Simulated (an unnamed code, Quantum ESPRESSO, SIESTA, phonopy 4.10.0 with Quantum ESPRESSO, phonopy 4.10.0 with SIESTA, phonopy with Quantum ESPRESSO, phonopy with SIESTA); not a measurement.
**SiC (Moissanite): converging finite-displacement phonons**

Aim: how the phonons of SiC (Moissanite) from displaced cells move with one setting.

Method: DFT PBE, scalar-relativistic, plane waves, JTH PAW pseudopotentials (first level), in Quantum ESPRESSO 7.5.

This is a report of a sequence of runs, with most program output left out.

### 1. Starting point

It takes space group P6_3mc (No. 186, hexagonal). The conventional cell has a = 3.076 Å, b = 3.076 Å, c = 5.048 Å, α = 90.00°, β = 90.00°, γ = 120.00°. Nearest to Si lie 4 C at 1.87 to 1.94 Å. Nearest to C lie 4 Si at 1.87 to 1.94 Å. Farther neighbours are not listed.

As a file:

```cif
data_structure
_symmetry_space_group_name_H-M 'P6_3mc'
_symmetry_Int_Tables_number 186
_cell_length_a 3.0760
_cell_length_b 3.0760
_cell_length_c 5.0480
_cell_angle_alpha 90.000
_cell_angle_beta 90.000
_cell_angle_gamma 120.000
_cell_volume 41.36
loop_
_atom_site_label
_atom_site_type_symbol
_atom_site_symmetry_multiplicity
_atom_site_Wyckoff_symbol
_atom_site_fract_x
_atom_site_fract_y
_atom_site_fract_z
_atom_site_occupancy
Si1 Si 2 b 0.33333 0.66667 0.00000 1
C1 C 2 b 0.33333 0.66667 0.38500 1
```

### 2. A probe with smearing

A cheap run with smearing and empty bands tells whether the crystal has a gap, which sets the smearing width and the k meshes later on.

This step: DFT PBE, scalar-relativistic, plane waves, PAW; PAW set soft_1 (unnamed code).

input.yaml

```yaml
crystal:
  lattice:
    - [3.076, 0.0, 0.0]
    - [-1.538, 2.66389414, 0.0]
    - [0.0, 0.0, 5.048]
  atoms:
    - { symbol: Si, position: [0.33333333, 0.66666667, 0.0] }
    - { symbol: Si, position: [0.66666667, 0.33333333, 0.5] }
    - { symbol: C, position: [0.33333333, 0.66666667, 0.385] }
    - { symbol: C, position: [0.66666667, 0.33333333, 0.885] }
kpoints:
  mp_grid: { grid: [6, 6, 4] }
hamiltonian:
  xc: pbe
  pseudopotentials: { kind: paw, paw: { folder: soft_1 } }
scf:
  occupations: { method: gaussian, width: 0.1 }
output:
  forces: true
  stress: true
  eigenvalues: true
```

Run with:

```
dft run input.yaml --threads 4 --pin off --max-ram 9216MiB --backend cpu --events-out ev --progress --plain --runs-dir out
```

Elapsed: 1.3 s, on 4 threads of Arm Neoverse V1, shared host; peak memory 0.33 GiB.

Numbers from this step:

| Property | Result |
| --- | --- |
| pressure | 3.694 GPa |
| gap on the k-mesh | 2.324 eV |
| volume per atom | 10.34 Å³ |

A gap of 2.3 eV opens on this mesh, so the crystal is taken as an insulator; the start stands at 3.7 GPa.

### 3. The level's own cell, Quantum ESPRESSO PBE

A level has its own equilibrium cell, which is sought here; levels that aren't relaxed below take the first one's cell. Plane waves with JTH PAW potentials: the basis doesn't move with the atoms and converges with the cutoff.

This step: DFT PBE, scalar-relativistic, plane waves, JTH PAW pseudopotentials (Quantum ESPRESSO 7.5).

relax.py

```python
import os
import numpy as np
from ase.io import read, write
from ase.calculators.espresso import Espresso, EspressoProfile
from ase.constraints import FixSymmetry
from ase.optimize import BFGS
from ase.filters import FrechetCellFilter

def calculator(label):
    return Espresso(profile=EspressoProfile(command='mpirun -n 4 pw.x -nk 4', pseudo_dir=os.path.abspath('pseudo')), directory=label,
                    pseudopotentials={'Si': 'Si.upf', 'C': 'C.upf'}, kpts=(9, 9, 6),
                    input_data=dict(ecutwfc=68.0, ecutrho=340.0, occupations='smearing', smearing='gaussian', degauss=0.002, conv_thr=1e-10,
                                    mixing_beta=0.7, electron_maxstep=200, tprnfor=True, tstress=True))

atoms = read('POSCAR')
atoms.set_constraint(FixSymmetry(atoms, symprec=1e-3))
atoms.calc = calculator('relax')
opt = BFGS(FrechetCellFilter(atoms), trajectory='relax.traj')
if not opt.run(fmax=0.002, steps=80):
    raise RuntimeError('relaxation not converged')
print('cell', atoms.cell.cellpar().round(4), 'volume per atom', round(atoms.get_volume() / len(atoms), 4))
```

POSCAR

```
Si C 
 1.0000000000000000
     3.0760000000000001    0.0000000000000000    0.0000000000000000
    -1.5380000000000000    2.6638941400000000    0.0000000000000000
     0.0000000000000000    0.0000000000000000    5.0480000000000000
 Si  C  
   2   2
Direct
  0.3333333299999999  0.6666666700000000  0.0000000000000000
  0.6666666700000000  0.3333333300000000  0.5000000000000000
  0.3333333299999999  0.6666666700000000  0.3850000000000000
  0.6666666700000000  0.3333333300000000  0.8850000000000000
```

Run with:

```
python relax.py
```

The steps of the relaxation:

| step | energy less that of the first step (eV) | largest force (eV/Å) | volume (Å³) |
| --- | --- | --- | --- |
| 1 | 0.0000 | 0.7438 | 41.36 |
| 2 | -0.0270 | 0.4149 | 41.46 |
| 3 | -0.0393 | 0.0636 | 41.63 |
| 4 | -0.0398 | 0.0205 | 41.67 |
| 5 | -0.0408 | 0.0303 | 41.83 |
| 6 | -0.0411 | 0.0192 | 41.92 |
| 7 | -0.0411 | 0.0045 | 41.94 |
| 8 | -0.0411 | 0.0005 | 41.94 |
| 9 | -0.0411 | 0.0023 | 41.94 |
| 10 | -0.0411 | 0.0029 | 41.94 |
| 11 | -0.0411 | 0.0013 | 41.93 |

| conventional cell, symmetrised | before | after | change |
| --- | --- | --- | --- |
| a (Å) | 3.076 | 3.090 | +0.5 % |
| b (Å) | 3.076 | 3.090 | +0.5 % |
| c (Å) | 5.048 | 5.072 | +0.5 % |
| volume (Å³/atom) | 10.34 | 10.48 | +1.4 % |

The atoms that moved most (Å, as changes of fractional coordinates times the final cell):

| atom | dx | dy | dz | length |
| --- | --- | --- | --- | --- |
| C4 | 0.000 | 0.000 | -0.023 | 0.023 |
| Si2 | 0.000 | 0.000 | 0.023 | 0.023 |
| Si1 | 0.000 | 0.000 | 0.023 | 0.023 |
| C3 | 0.000 | 0.000 | -0.023 | 0.023 |

The relaxed structure:

```
Si C
1.0
     3.08992    0.00000    0.00000
    -1.54496    2.67595    0.00000
     0.00000    0.00000    5.07158
Si C
2 2
Direct
  0.33333 0.66667 0.00462
  0.66667 0.33333 0.50462
  0.33333 0.66667 0.38038
  0.66667 0.33333 0.88038
```

Numbers from this step:

* volume per atom: 10.48 Å³

The cutoff is raised for this step, since the stress converges more slowly than the forces and a low one would shrink the cell.

### 4. Displaced cells, Quantum ESPRESSO PBE (own cell)

At the zone centre all cells move alike, so single atoms of the unit cell are moved, by 0.02 Å along the few directions that symmetry leaves unlike. A plane-wave run of another program serves as the yardstick of the series.

forces.py

```python
import os
import numpy as np
from ase.io import read, write
from ase.calculators.espresso import Espresso, EspressoProfile
from glob import glob

def calculator(label):
    return Espresso(profile=EspressoProfile(command='mpirun -n 4 pw.x -nk 4', pseudo_dir=os.path.abspath('pseudo')), directory=label,
                    pseudopotentials={'Si': 'Si.upf', 'C': 'C.upf'}, kpts=(9, 9, 6),
                    input_data=dict(ecutwfc=50.0, ecutrho=250.0, occupations='smearing', smearing='gaussian', degauss=0.002, conv_thr=1e-10,
                                    mixing_beta=0.7, electron_maxstep=200, tprnfor=True, tstress=False))

forces = []
for name in sorted(glob('POSCAR-*')):
    atoms = read(name, format='vasp')
    atoms.calc = calculator(name.replace('POSCAR', 'disp'))
    forces.append(atoms.get_forces())
    print(name, 'energy', round(atoms.get_potential_energy(), 6), 'eV  largest force', round(float(abs(forces[-1]).max()), 5), 'eV/A', flush=True)
np.save('forces.npy', np.array(forces))
```

POSCAR

```
Si C 
 1.0000000000000000
     3.0899224033933286    0.0000000000000000    0.0000000000000000
    -1.5449612016966643    2.6759512970612906    0.0000000000000000
     0.0000000000000000    0.0000000000000000    5.0715796999999991
 Si  C  
   2   2
Direct
  0.3333333333333333  0.6666666666666666  0.0046175000000001
  0.6666666666666666  0.3333333333333333  0.5046175000000001
  0.3333333333333333  0.6666666666666666  0.3803825000000001
  0.6666666666666666  0.3333333333333333  0.8803825000000001
```

displace.py

```python
import phonopy
from phonopy.interface.calculator import read_crystal_structure, write_supercells_with_displacements

cell, info = read_crystal_structure('POSCAR', interface_mode='vasp')
ph = phonopy.Phonopy(cell, supercell_matrix=[1, 1, 1], primitive_matrix='P')
ph.generate_displacements(distance=0.02)
write_supercells_with_displacements('vasp', ph.supercell, ph.supercells_with_displacements)
ph.save('phonopy_disp.yaml')
print(len(ph.supercells_with_displacements), 'displaced supercells of', len(ph.supercell), 'atoms')
```

Run with:

```
python displace.py
python forces.py
```

The largest force components lie between 0.39 and 0.47 eV/Å. The forces are taken at 50 Ry, well under the cutoff of the relaxation, so they carry a larger basis error.

### 5. From forces to phonons, Quantum ESPRESSO PBE (own cell)

Forces over shifts give the constants, symmetry fills in the rest, and the drift of the forces is removed so that the acoustic modes vanish at Γ.

phonons.py

```python
import numpy as np
import phonopy

ph = phonopy.load('phonopy_disp.yaml', produce_fc=False, is_nac=False)
f = np.load('forces.npy')
ph.forces = f - f.mean(axis=1, keepdims=True)
ph.produce_force_constants()
ph.symmetrize_force_constants()
ph.run_qpoints([[0, 0, 0]])
print('THz', np.round(ph.qpoints.frequencies[0], 3))
ph.set_irreps([0, 0, 0], degeneracy_tolerance=0.05)
ph.show_irreps()
```

Run with:

```
python phonons.py
```

Worked out from the results:

| Quantity | Value |
| --- | --- |
| highest optical zone-centre mode (no LO-TO term) | 816.4 cm⁻¹ |
| lowest optical zone-centre mode | 254.4 cm⁻¹ |

No LO-TO term; unit eigenvectors of the mass-weighted matrix. Modes at Γ, with each element's share of the kinetic energy:

| mode | frequency (cm⁻¹) | Si % | C % |
| --- | --- | --- | --- |
| 1 | 0.0 | 70 | 30 |
| 2 | 0.0 | 70 | 30 |
| 3 | 0.0 | 70 | 30 |
| 4 | 254.4 | 73 | 27 |
| 5 | 254.4 | 73 | 27 |
| 6 | 585.1 | 100 | 0 |
| 7 | 739.4 | 27 | 73 |
| 8 | 739.4 | 27 | 73 |
| 9 | 751.0 | 30 | 70 |
| 10 | 776.8 | 30 | 70 |
| 11 | 776.8 | 30 | 70 |
| 12 | 816.4 | 0 | 100 |

Displacements in mode 4 (254.4 cm⁻¹), the largest set to 1:
```
Si1  0.00 -1.00  0.00
Si2  0.00  1.00  0.00
C3   0.00  0.92  0.00
C4   0.00 -0.92  0.00
```

Displacements in mode 12 (816.4 cm⁻¹), the largest set to 1:
```
Si1  0.00  0.00 -0.02
Si2  0.00  0.00  0.02
C3   0.00  0.00 -1.00
C4   0.00  0.00  1.00
```

The lowest optical mode at Γ lies at 254 cm⁻¹.

### 6. Displaced cells, energy shift 0.001 Ry

The energy shift sets how far the orbitals reach: a small one means longer, softer and dearer orbitals. Strictly confined atomic orbitals (DZP) keep the basis small; forces then carry an error of the basis and a ripple from the real-space grid.

This step: DFT PBE, numerical atomic orbitals (DZP), PseudoDojo norm-conserving pseudopotentials converted to PSML (SIESTA 5.4.2).

forces.py

```python
import os
import numpy as np
from ase.io import read, write
from ase.units import Rydberg
from ase.calculators.siesta import Siesta
from ase.calculators.siesta.parameters import Species
from glob import glob

def calculator(label):
    return Siesta(label='siesta', directory=label, command='mpirun -n 4 siesta < PREFIX.fdf > PREFIX.out', xc='PBE', basis_set='DZP',
                  energy_shift=0.001 * Rydberg, mesh_cutoff=800 * Rydberg, spin='non-polarized', pseudo_path=os.path.abspath('pseudo'), symlink_pseudos=True,
                  species=[Species(symbol=e, basis_set='DZP', pseudopotential=e + '.psml') for e in ['Si', 'C']],
                  fdf_arguments={'kgrid.MonkhorstPack': ['9 0 0 0.0', '0 9 0 0.0', '0 0 6 0.0'], 'SCF.DM.Tolerance': 1e-6, 'MaxSCFIterations': 200, 'SCF.MustConverge': True,
                                 'ElectronicTemperature': '0.01 eV', 'SCF.Mixer.Weight': 0.2, 'SCF.Mixer.History': 8, 'Diag.ParallelOverK': True,
                                 'Grid.CellSampling': ['0.5 0.5 0.0', '0.5 0.0 0.5', '0.0 0.5 0.5']})

forces = []
for name in sorted(glob('POSCAR-*')):
    atoms = read(name, format='vasp')
    atoms.calc = calculator(name.replace('POSCAR', 'disp'))
    forces.append(atoms.get_forces())
    print(name, 'energy', round(atoms.get_potential_energy(), 6), 'eV  largest force', round(float(abs(forces[-1]).max()), 5), 'eV/A', flush=True)
np.save('forces.npy', np.array(forces))
```

POSCAR is that of step 4.

displace.py is that of step 4.

Run with:

```
python displace.py
python forces.py
```

The largest force components lie between 0.41 and 0.49 eV/Å.

### 7. From forces to phonons, energy shift 0.001 Ry

phonons.py is that of step 5.

Run with:

```
python phonons.py
```

The highest optical mode goes from 816 cm⁻¹ in the first run to 834 cm⁻¹ in the same cell.

### 8. Side by side: Quantum ESPRESSO PBE JTH PAW 50 (own cell) and SIESTA PBE DZP, shift 0.001 Ry

Modes are matched by rank at each shared wavevector, so modes of unlike symmetry can be paired where their order differs.

Worked out from the results:

```yaml
root_mean_square_difference: 28.4 cm⁻¹
largest_difference: 38.62 cm⁻¹
```

Mode numbers are those of the first run; the acoustic modes at Γ are left out. Frequencies side by side, by row:

| q (reciprocal lattice) | mode | Quantum ESPRESSO PBE JTH PAW 50 (own cell) (cm⁻¹) | SIESTA PBE DZP, shift 0.001 Ry (cm⁻¹) |
| --- | --- | --- | --- |
| 0 0 0 | 4 | 254.4 | 256.2 |
| 0 0 0 | 5 | 254.4 | 256.2 |
| 0 0 0 | 6 | 585.1 | 599.5 |
| 0 0 0 | 7 | 739.4 | 778 |
| 0 0 0 | 8 | 739.4 | 778 |
| 0 0 0 | 9 | 751 | 786 |
| 0 0 0 | 10 | 776.8 | 812.3 |
| 0 0 0 | 11 | 776.8 | 812.3 |
| 0 0 0 | 12 | 816.4 | 834.4 |

The largest difference on the solved modes is 38.6 cm⁻¹, 4.7 % of the first level's highest frequency, between 739 and 778 cm⁻¹ as paired by rank.

### 9. Forces on displaced atoms, energy shift 0.005 Ry

Edit forces.py of step 6 so:

```diff
@@ -10,3 +10,3 @@
     return Siesta(label='siesta', directory=label, command='mpirun -n 4 siesta < PREFIX.fdf > PREFIX.out', xc='PBE', basis_set='DZP',
-                  energy_shift=0.001 * Rydberg, mesh_cutoff=800 * Rydberg, spin='non-polarized', pseudo_path=os.path.abspath('pseudo'), symlink_pseudos=True,
+                  energy_shift=0.005 * Rydberg, mesh_cutoff=800 * Rydberg, spin='non-polarized', pseudo_path=os.path.abspath('pseudo'), symlink_pseudos=True,
                   species=[Species(symbol=e, basis_set='DZP', pseudopotential=e + '.psml') for e in ['Si', 'C']],
```

POSCAR is that of step 6.

displace.py is that of step 6.

Run with:

```
python displace.py
python forces.py
```

The largest force components lie between 0.42 and 0.48 eV/Å.

### 10. From forces to phonons, energy shift 0.005 Ry

phonons.py is that of step 7.

Run with:

```
python phonons.py
```

The highest optical mode goes from 816 cm⁻¹ in the first run to 838 cm⁻¹ in the same cell.

### 11. Side by side: Quantum ESPRESSO PBE JTH PAW 50 (own cell) and SIESTA PBE DZP, shift 0.005 Ry

Modes are paired by rank here, not by symmetry.

Numbers from this step:

- root-mean-square difference: 26.46 cm⁻¹
- largest difference: 34.8 cm⁻¹

Mode numbers are those of the first run; the acoustic modes at Γ are left out. Frequencies side by side, by row:

| q (reciprocal lattice) | mode | Quantum ESPRESSO PBE JTH PAW 50 (own cell) (cm⁻¹) | SIESTA PBE DZP, shift 0.005 Ry (cm⁻¹) |
| --- | --- | --- | --- |
| 0 0 0 | 4 | 254.4 | 260.2 |
| 0 0 0 | 5 | 254.4 | 260.2 |
| 0 0 0 | 6 | 585.1 | 598 |
| 0 0 0 | 7 | 739.4 | 774.2 |
| 0 0 0 | 8 | 739.4 | 774.2 |
| 0 0 0 | 9 | 751 | 784 |
| 0 0 0 | 10 | 776.8 | 809.1 |
| 0 0 0 | 11 | 776.8 | 809.1 |
| 0 0 0 | 12 | 816.4 | 838 |

The largest difference on the solved modes is 34.8 cm⁻¹, 4.3 % of the first level's highest frequency, between 739 and 774 cm⁻¹ as paired by rank.

### 12. Forces on displaced atoms, energy shift 0.01 Ry

Edit forces.py of step 9 so:

```diff
@@ -10,3 +10,3 @@
     return Siesta(label='siesta', directory=label, command='mpirun -n 4 siesta < PREFIX.fdf > PREFIX.out', xc='PBE', basis_set='DZP',
-                  energy_shift=0.005 * Rydberg, mesh_cutoff=800 * Rydberg, spin='non-polarized', pseudo_path=os.path.abspath('pseudo'), symlink_pseudos=True,
+                  energy_shift=0.01 * Rydberg, mesh_cutoff=800 * Rydberg, spin='non-polarized', pseudo_path=os.path.abspath('pseudo'), symlink_pseudos=True,
                   species=[Species(symbol=e, basis_set='DZP', pseudopotential=e + '.psml') for e in ['Si', 'C']],
```

POSCAR is that of step 9.

displace.py is that of step 9.

Run with:

```
python displace.py
python forces.py
```

The largest force components lie between 0.39 and 0.51 eV/Å.

### 13. Force constants by phonopy, energy shift 0.01 Ry

phonons.py is that of step 10.

Run with:

```
python phonons.py
```

The highest optical mode goes from 816 cm⁻¹ in the first run to 834 cm⁻¹ in the same cell.

### 14. Side by side: Quantum ESPRESSO PBE JTH PAW 50 (own cell) and SIESTA PBE DZP, shift 0.01 Ry

Numbers from this step:

```yaml
root_mean_square_difference: 23.62 cm⁻¹
largest_difference: 31.45 cm⁻¹
```

Mode numbers are those of the first run; the acoustic modes at Γ are left out. Frequencies side by side, by row:

| q (reciprocal lattice) | mode | Quantum ESPRESSO PBE JTH PAW 50 (own cell) (cm⁻¹) | SIESTA PBE DZP, shift 0.01 Ry (cm⁻¹) |
| --- | --- | --- | --- |
| 0 0 0 | 4 | 254.4 | 258.4 |
| 0 0 0 | 5 | 254.4 | 258.4 |
| 0 0 0 | 6 | 585.1 | 593.8 |
| 0 0 0 | 7 | 739.4 | 770.8 |
| 0 0 0 | 8 | 739.4 | 770.8 |
| 0 0 0 | 9 | 751 | 781.1 |
| 0 0 0 | 10 | 776.8 | 806.1 |
| 0 0 0 | 11 | 776.8 | 806.1 |
| 0 0 0 | 12 | 816.4 | 834.1 |

The largest difference on the solved modes is 31.4 cm⁻¹, 3.9 % of the first level's highest frequency, between 739 and 771 cm⁻¹ as paired by rank.

### 15. Displaced cells, energy shift 0.02 Ry

Edit forces.py of step 12 so:

```diff
@@ -10,3 +10,3 @@
     return Siesta(label='siesta', directory=label, command='mpirun -n 4 siesta < PREFIX.fdf > PREFIX.out', xc='PBE', basis_set='DZP',
-                  energy_shift=0.01 * Rydberg, mesh_cutoff=800 * Rydberg, spin='non-polarized', pseudo_path=os.path.abspath('pseudo'), symlink_pseudos=True,
+                  energy_shift=0.02 * Rydberg, mesh_cutoff=800 * Rydberg, spin='non-polarized', pseudo_path=os.path.abspath('pseudo'), symlink_pseudos=True,
                   species=[Species(symbol=e, basis_set='DZP', pseudopotential=e + '.psml') for e in ['Si', 'C']],
```

POSCAR is that of step 12.

displace.py is that of step 12.

Run with:

```
python displace.py
python forces.py
```

The largest force components lie between 0.41 and 0.48 eV/Å.

### 16. Force constants by phonopy, energy shift 0.02 Ry

phonons.py is that of step 13.

Run with:

```
python phonons.py
```

The highest optical mode goes from 816 cm⁻¹ in the first run to 826 cm⁻¹ in the same cell.

### 17. The two compared: Quantum ESPRESSO PBE JTH PAW 50 (own cell) and SIESTA PBE DZP, shift 0.02 Ry

Numbers from this step:

| Property | Result |
| --- | --- |
| root-mean-square difference | 17.59 cm⁻¹ |
| largest difference | 23.96 cm⁻¹ |

Mode numbers are those of the first run; the acoustic modes at Γ are left out. Frequencies side by side, by row:

| q (reciprocal lattice) | mode | Quantum ESPRESSO PBE JTH PAW 50 (own cell) (cm⁻¹) | SIESTA PBE DZP, shift 0.02 Ry (cm⁻¹) |
| --- | --- | --- | --- |
| 0 0 0 | 4 | 254.4 | 253.1 |
| 0 0 0 | 5 | 254.4 | 253.1 |
| 0 0 0 | 6 | 585.1 | 598 |
| 0 0 0 | 7 | 739.4 | 763.3 |
| 0 0 0 | 8 | 739.4 | 763.3 |
| 0 0 0 | 9 | 751 | 773.4 |
| 0 0 0 | 10 | 776.8 | 797.6 |
| 0 0 0 | 11 | 776.8 | 797.6 |
| 0 0 0 | 12 | 816.4 | 826.4 |

The largest difference on the solved modes is 24.0 cm⁻¹, 2.9 % of the first level's highest frequency, between 739 and 763 cm⁻¹ as paired by rank.

(Continued in part 2 of 2.)

[Host names and launcher messages were left out of these logs when they were recorded.]

[Logs are printed without paths, hosts, clocks, repeated set-up lines and the standing remarks that a program may print on its own settings, such as how far it seeks lower states.]

[Hosts, paths, dates, database ids (printed as entryN), source tags and the programs' standing remarks are cut or masked in the printed files.]
